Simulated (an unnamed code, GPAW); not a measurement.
# MoS2: what the settings do to the optical spectrum

Settings are changed, step by step, from a base run on MoS2. The cell is first relaxed with the unnamed code.

Method: DFT, PBE, plane-wave PAW (GPAW data sets), scalar-relativistic, RPA, optical limit, in GPAW 26.7.0.

## Step 1: Set-up

The cell holds 3 atoms: 1 Mo and 2 S. Cell: a = 3.171 Å, b = 3.171 Å, c = 29.915 Å, α = 90.0°, β = 90.0°, γ = 60.0°. It derives from MoS2. One layer cut from layered MoS2. Vacuum lies along c. The height across the vacuum is the one that the program set for its solve, not the one typed.

## Step 2: Relaxation

Spectra hang on bond lengths, so the cell is first brought to its minimum.

This step: DFT, PBE, plane-wave PAW, default files, scalar-relativistic, relaxation (unnamed code).

Contents of input.yaml:

```yaml
crystal:
  lattice:
    - [3.171, 0.0, 0.0]
    - [1.5855, 2.74616656, 0.0]
    - [0.0, 0.0, 19.05749833]
  atoms:
    - { symbol: Mo, position: [0.33333333, 0.33333333, 0.5] }
    - { symbol: S, position: [0.0, 0.0, 0.41978227] }
    - { symbol: S, position: [0.66666667, 0.66666667, 0.58021773] }
  periodic: [true, true, false]
kpoints:
  mp_grid: { grid: [8, 8, 1] }
scf:
  occupations: { method: fermi_dirac, width: 0.05 }
hamiltonian:
  xc: pbe
output:
  forces: true
  stress: true
relax:
  f_tol: 0.02
  max_steps: 50
  cell: {}
```

Launch:

```bash
$ dft run input.yaml --threads 1 --pin off --max-ram 4096MiB --backend cpu --events-out ev --progress --plain --runs-dir out
```

Numbers of over 12 decimals in the logs are rounded to 6 here.

Log:

```text
[...]
F+E_penalty+E_count = -6761.96747648 eV   max|allowed force component| = 1.240e-2 eV/Å   (the final SCF, on the basis selected at the relaxed cell)
  cell:  # Å, volume = 264.8926 Å³
    - [3.197607, 0, 0]
    - [1.598804, 2.769209, 0]
    - [0, 0, 29.914997]
  atoms:
    - { symbol: Mo, position: [0.333333, 0.333333, 0.318527] }
    - { symbol: S, position: [-1.8139562855227713e-18, 0, 0.265692] }
    - { symbol: S, position: [0.666667, 0.666667, 0.371363] }
[key lines of the parts left out:]
SCF converged after 5 iterations
Free energy (F): -6761.967476 eV
Fermi energy:    -5.101042 eV
P = ½ c Tr σ = 0.0083 N/m
```

The job ended after 10 s (1 thread of Arm Neoverse V2, shared host; peak memory 0.43 GiB).

With the open boundary the program solves in a cell lengthened to 29.9 Å along the normal; volumes below are of that cell.

Step by step:

```
step  energy less that of the first step (eV)  largest force component (eV/Å)  volume (Å³)
   1                                   0.0000                          1.0359       260.50
   2                                  -0.0676                          0.1568       263.81
   3                                  -0.0696                          0.0124       264.89
  4*                                  -0.0697                          0.0124       264.89
```

Relaxation steps marked * repeat the geometry before them on a plane-wave basis chosen anew for their cell, so energy and pressure can jump there.

The run keeps the 12 symmetry operations that it works with, so distortions that break them were not tested.

```
cell as run  before  after  change
      a (Å)   3.171  3.198  +0.8 %
      b (Å)   3.171  3.198  +0.8 %
```

The atoms that moved most (Å, along periodic axes as changes of fractional coordinates times the final cell, across vacuum about the mean position):

```
atom     dx     dy      dz  length
  S3  0.000  0.000   0.052   0.052
  S2  0.000  0.000  -0.052   0.052
```

Final coordinates:

```xyz
3
Lattice="3.1976 0.0000 0.0000 1.5988 2.7692 0.0000 0.0000 0.0000 29.9150" Properties=species:S:1:pos:R:3
Mo    1.5988    0.9231    9.5287
S     0.0000    0.0000    7.9482
S     3.1976    1.8461   11.1093
```

The relaxation ends with a largest force component of 0.012 eV/Å.

## Step 3: Ground state

The self-consistent density comes first; it also tells whether there is a gap, which decides the occupations and the need for a Drude term.

This step: DFT, PBE, plane-wave PAW (GPAW data sets), scalar-relativistic, ground state (GPAW 26.7.0).

The cell differs from the one that the last finished run ended in (c 29.915 → 19.057 Å).

Contents of gs.py:

```python
from ase import Atoms
from ase.dft.bandgap import bandgap
from gpaw import GPAW, PW, FermiDirac

atoms = Atoms(['Mo', 'S', 'S'],
              cell=[[3.19760710, 0.00000000, 0.00000000],
                    [1.59880355, 2.76920898, 0.00000000],
                    [0.00000000, 0.00000000, 19.05749833]],
              scaled_positions=[[0.33333333, 0.33333333, 0.50000000],
                                [1.00000000, 1.00000000, 0.41706366],
                                [0.66666667, 0.66666667, 0.58293634]],
              pbc=[True, True, False])
atoms.calc = GPAW(mode=PW(450), xc='PBE', kpts={'size': (8, 8, 1), 'gamma': True},
                  occupations=FermiDirac(0.05), maxiter=150, txt='gs.txt')
print('energy (eV)', atoms.get_potential_energy())
print('Fermi level (eV)', atoms.calc.get_fermi_level())
print('valence electrons', atoms.calc.get_number_of_electrons())
print('gap (eV)', bandgap(atoms.calc, output=None)[0])
print('direct gap (eV)', bandgap(atoms.calc, direct=True, output=None)[0])
atoms.calc.write('gs.gpw')
```

Launch:

```bash
$ OMP_NUM_THREADS=1 python gs.py
```

Log:

```text
__  _  _
 | _ |_)|_||  |
 |__||  | ||/\| - 26.7.0

Versions:
  Python: 3.12.14
  ASE:    3.29.0
  Numpy:  2.5.5
  Scipy:  1.18.1
  Libxc:  7.0.0

Input parameters:
  mode=PW(ecut=450.000000),
  kpts=MonkhorstPack(size=(8, 8, 1), gamma=True),
  maxiter=150,
  occupations=Occupations(name='fermi-dirac', width=0.05, fixmagmom=False),
  xc=XC(name='PBE')

Diagonalizing LCAO Hamiltonian
Converting LCAO to pw mode

[...]
|          0 |       -62.691 |     2.000 |
|        ... |               |           |
|          7 |        -4.650 |     2.000 |
|          8 |        -4.650 |     2.000 |
[...]
|         18 |         3.893 |     0.000 |
|         19 |         4.706 |     0.000 |

No gap
No difference between direct/indirect transitions
vacuum-level: 4.290  # V

--- standard output ---
energy (eV) -21.253104
Fermi level (eV) -0.824913
valence electrons 26.0
gap (eV) 0.0
direct gap (eV) 0.0
[key lines of the parts left out:]
Converged in 11 steps
Free energy:     -21.261043
dipole moment: (-16.579216, -9.572015, -0.000005)  # |e|*Ang
```

This step gave:

```
energy       : -21.25 eV
Fermi energy : -0.8249 eV
electrons    : 26
```

There are states at the Fermi level within the smearing, so the occupations stay smeared and the carriers get a Drude term.

## Step 4: Bands for the response

At the fixed density, many empty bands are solved on the mesh of the response, since the spectrum sums over them.

This step: DFT, PBE, plane-wave PAW (GPAW data sets), scalar-relativistic, bands at fixed density (GPAW 26.7.0).

Contents of nscf.py:

```python
from ase.dft.bandgap import bandgap
from gpaw import GPAW, FermiDirac

calc = GPAW('gs.gpw').fixed_density(kpts={'size': (24, 24, 1), 'gamma': True}, nbands=51, convergence={'bands': 45},
                                    occupations=FermiDirac(0.05), txt='nscf.txt')
print('gap (eV)', bandgap(calc, output=None)[0])
print('direct gap (eV)', bandgap(calc, direct=True, output=None)[0])
print('top band over the Fermi level (eV)', min(calc.get_eigenvalues(kpt=k)[44] for k in range(len(calc.get_ibz_k_points()))) - calc.get_fermi_level())
calc.write('full.gpw', mode='all')
```

Launch:

```bash
$ OMP_NUM_THREADS=1 python nscf.py
```

Log:

```text
Diagonalizing LCAO Hamiltonian
Converting LCAO to pw mode
convergence criteria:
- Maximum integral of absolute [eigenst]ate change: 4e-08 eV^2 / valence electron
maximum number of iterations: 150

SCF iterations
|iter     |      energy | eigst |  dens |
|iter:   1||             | +3.38 |       |
|iter:   2||             | +2.05 |       |
|iter:   3||             | +1.16 |       |
[...]
|iter:  13||             | -6.39 |       |
|iter:  14||             | -6.97 |       |
|iter:  15||             | -7.49c|       |
SCF steps: 15
  __  _  _
 | _ |_)|_||  |
 |__||  | ||/\| - 26.7.0

Versions:
  Python: 3.12.14
  ASE:    3.29.0
  Numpy:  2.5.5
  Scipy:  1.18.1
  Libxc:  7.0.0

Input parameters:
  mode=PW(ecut=450.000000),
  convergence={'bands': 45},
  gpts=array([16, 16, 96]),
  kpts=MonkhorstPack(size=(24, 24, 1), gamma=True),
  maxiter=150,
  nbands=51,
  occupations=Occupations(name='fermi-dirac', width=0.05, fixmagmom=False),
  parallel={},
  xc=XC(name='PBE')

--- standard output ---
gap (eV) 0.0
direct gap (eV) 0.0
top band over the Fermi level (eV) 17.245150
```

## Step 5: Dielectric function, RPA

Transitions between filled and empty bands, summed over the zone, give the optical response, so mesh, band count and broadening shape it.

The induced potential is part of this response.

This step: DFT, PBE, plane-wave PAW (GPAW data sets), scalar-relativistic, RPA, optical limit (GPAW 26.7.0).

Contents of df.py:

```python
from gpaw.response.df import DielectricFunction

df = DielectricFunction('full.gpw', frequencies={'type': 'nonlinear', 'domega0': 0.03, 'omega2': 8},
                        ecut=30,
                        eta=0.1,
                        nbands=45,
                        truncation='2D',
                        rate=0.2,
                        txt='df.txt')
for direction in ['x', 'z']:
    df.get_polarizability(xc='RPA', direction=direction, filename=f'df_{direction}.csv')
```

Launch:

```bash
$ OMP_NUM_THREADS=1 python df.py
```

Log:

```text
Using integrator: PointIntegrator
NonLinearFrequencyDescriptor(from 0.000 to 84.484 eV, 525 points)
Nonperiodic BCs:  [False False  True]
Using integrator: PointIntegrator
NonLinearFrequencyDescriptor(from 0.000 to 84.484 eV, 525 points)
Nonperiodic BCs:  [False False  True]
Using integrator: PointIntegrator

Calculating chi0 body with:
    Ground state adapter containing:
    Number of spins: 1
    Number of kpoints: 576
    Number of irreducible kpoints: 61
    Number of completely occupied states: 12
    Number of partially occupied states: 15

[...]
Integral kind: spectral function wings

Calculating drude chi0 with:
    Number of frequency points:525
    Plasma frequency decay rate: 0.2 eV

    Ground state adapter containing:
    Number of spins: 1
    Number of kpoints: 576
    Number of irreducible kpoints: 61
    Number of completely occupied states: 12
    Number of partially occupied states: 15

Symmetries of q_c:
    Direct symmetries (Uq -> q): 6
    Indirect symmetries (TUq -> q): 6
In total 12 allowed symmetries.

61 groups of equivalent kpoints. 89.409722% reduction.

Integral kind: intraband
Plasma frequency:
[[1.88-0.j 0.  +0.j 0.  +0.j]
 [0.  +0.j 1.88-0.j 0.  +0.j]
 [0.  +0.j 0.  +0.j 0.02-0.j]]
```

This step gave:

| Property | Result |
| --- | --- |
| strongest absorbance peak | 4.479 eV |
| peak absorbance | 16.69 % |

The absorbance of the free sheet, E ∥ x has structure finer than the step of the table below, so its rows give means over 0.5 eV, whole bins alone (the curve runs from 0.619 to 17.2 eV). Peaks (eV: height): 1.21: 10.6, 4.47: 16.7, 5.56: 15.6, 7.50: 9.85, 9.35: 11.9, 11.18: 11.6.

The absorbance of the free sheet, E ∥ x by photon energy; means over each step:

```
photon energy (eV)  absorbance of the free sheet, E ∥ x (%)
               1.0                                     8.41
               1.5                                     7.73
               2.0                                     6.00
               2.5                                     5.80
               3.0                                     5.71
               3.5                                     6.82
               4.0                                     8.18
               4.5                                     14.9
               5.0                                     12.7
               5.5                                     14.2
               6.0                                     11.4
               6.5                                     7.62
               7.0                                     7.22
               7.5                                     8.96
               8.0                                     7.23
               8.5                                     6.14
               9.0                                     9.06
               9.5                                     10.5
              10.0                                     9.37
              10.5                                     10.2
              11.0                                     11.1
              11.5                                     10.1
              12.0                                     8.00
              12.5                                     7.79
              13.0                                     7.57
              13.5                                     6.94
              14.0                                     7.21
              14.5                                     7.35
              15.0                                     7.55
              15.5                                     6.37
              16.0                                     5.25
              16.5                                     4.39
```

## Step 6: Tetrahedron sum

Tetrahedron integration interpolates energies linearly between mesh points.

df.py: that of step 5 with these lines changed.

```diff
@@ -7,5 +7,6 @@
                         truncation='2D',
+                        integrationmode='tetrahedron integration',
                         rate=0.2,
                         txt='df.txt')
-for direction in ['x', 'z']:
+for direction in ['x']:
     df.get_polarizability(xc='RPA', direction=direction, filename=f'df_{direction}.csv')
```

Launch:

```bash
$ OMP_NUM_THREADS=1 python df.py
```

Log:

```text
Using integrator: TetrahedronIntegrator
NonLinearFrequencyDescriptor(from 0.000 to 84.484 eV, 525 points)
Nonperiodic BCs:  [False False  True]
Using integrator: TetrahedronIntegrator
NonLinearFrequencyDescriptor(from 0.000 to 84.484 eV, 525 points)
Nonperiodic BCs:  [False False  True]
Using integrator: TetrahedronIntegrator

Calculating chi0 body with:
    Ground state adapter containing:
    Number of spins: 1
    Number of kpoints: 576
    Number of irreducible kpoints: 61
    Number of completely occupied states: 12
    Number of partially occupied states: 15

[...]
In total 12 allowed symmetries.

61 groups of equivalent kpoints. 89.409722% reduction.

Calculating drude chi0 with:
    Number of frequency points:525
    Plasma frequency decay rate: 0.2 eV

    Ground state adapter containing:
    Number of spins: 1
    Number of kpoints: 576
    Number of irreducible kpoints: 61
    Number of completely occupied states: 12
    Number of partially occupied states: 15

Symmetries of q_c:
    Direct symmetries (Uq -> q): 6
    Indirect symmetries (TUq -> q): 6
In total 12 allowed symmetries.

61 groups of equivalent kpoints. 89.409722% reduction.

Plasma frequency:
[[1.67+0.j 0.  +0.j 0.  -0.j]
 [0.  +0.j 1.67+0.j 0.  -0.j]
 [0.  +0.j 0.  +0.j 0.01+0.j]]
```

Read-outs, printed or worked out from the files:

* strongest absorbance peak: 5.598 eV
* peak absorbance: 16.28 %

The tetrahedron sum gives smoother curves; where it departs from the point sum, at least one of the two isn't converged on this mesh.

The absorbance of the free sheet has structure finer than the step of the table below, so its rows give means over 0.5 eV, whole bins alone (the curve runs from 0.619 to 17.2 eV). Peaks (eV: height): base run 1.21: 10.6, 4.47: 16.7, 5.56: 15.6, 7.50: 9.85, 9.35: 11.9, 11.18: 11.6; tetrahedron sum 1.21: 12.9, 4.47: 16.2, 5.61: 16.2, 7.50: 9.01, 10.74: 11.5.

The runs together. Absorbance of the free sheet against photon energy; means over each step:

```
photon energy (eV)  base run (%)  tetrahedron sum (%)
               1.0          8.41                 9.77
               1.5          7.73                 8.79
               2.0          6.00                 7.16
               2.5          5.80                 5.90
               3.0          5.71                 5.84
               3.5          6.82                 7.08
               4.0          8.18                 7.95
               4.5          14.9                 14.6
               5.0          12.7                 13.1
               5.5          14.2                 14.7
               6.0          11.4                 11.8
               6.5          7.62                 8.10
               7.0          7.22                 7.50
               7.5          8.96                 7.85
               8.0          7.23                 6.42
               8.5          6.14                 5.64
               9.0          9.06                 7.65
               9.5          10.5                 9.20
              10.0          9.37                 9.12
              10.5          10.2                 10.4
              11.0          11.1                 10.8
              11.5          10.1                 9.73
              12.0          8.00                 8.24
              12.5          7.79                 7.71
              13.0          7.57                 7.59
              13.5          6.94                 7.17
              14.0          7.21                 7.39
              14.5          7.35                 7.47
              15.0          7.55                 7.35
              15.5          6.37                 6.49
              16.0          5.25                 5.45
              16.5          4.39                 4.57
```

The strongest peak, at 4.48 eV before, now lies at 5.60 eV (another peak of like height takes the lead).

[end of part 1 of 2]

[Machine, clock and banner lines and Python warnings are left out of the logs.]

[Logs are printed without paths, hosts, clocks, repeated set-up lines and the standing remarks that a program may print on its own settings, such as how far it seeks lower states.]

[Hosts, paths, dates, database ids (printed as entryN), source tags and the programs' standing remarks are cut or masked in the printed files.]
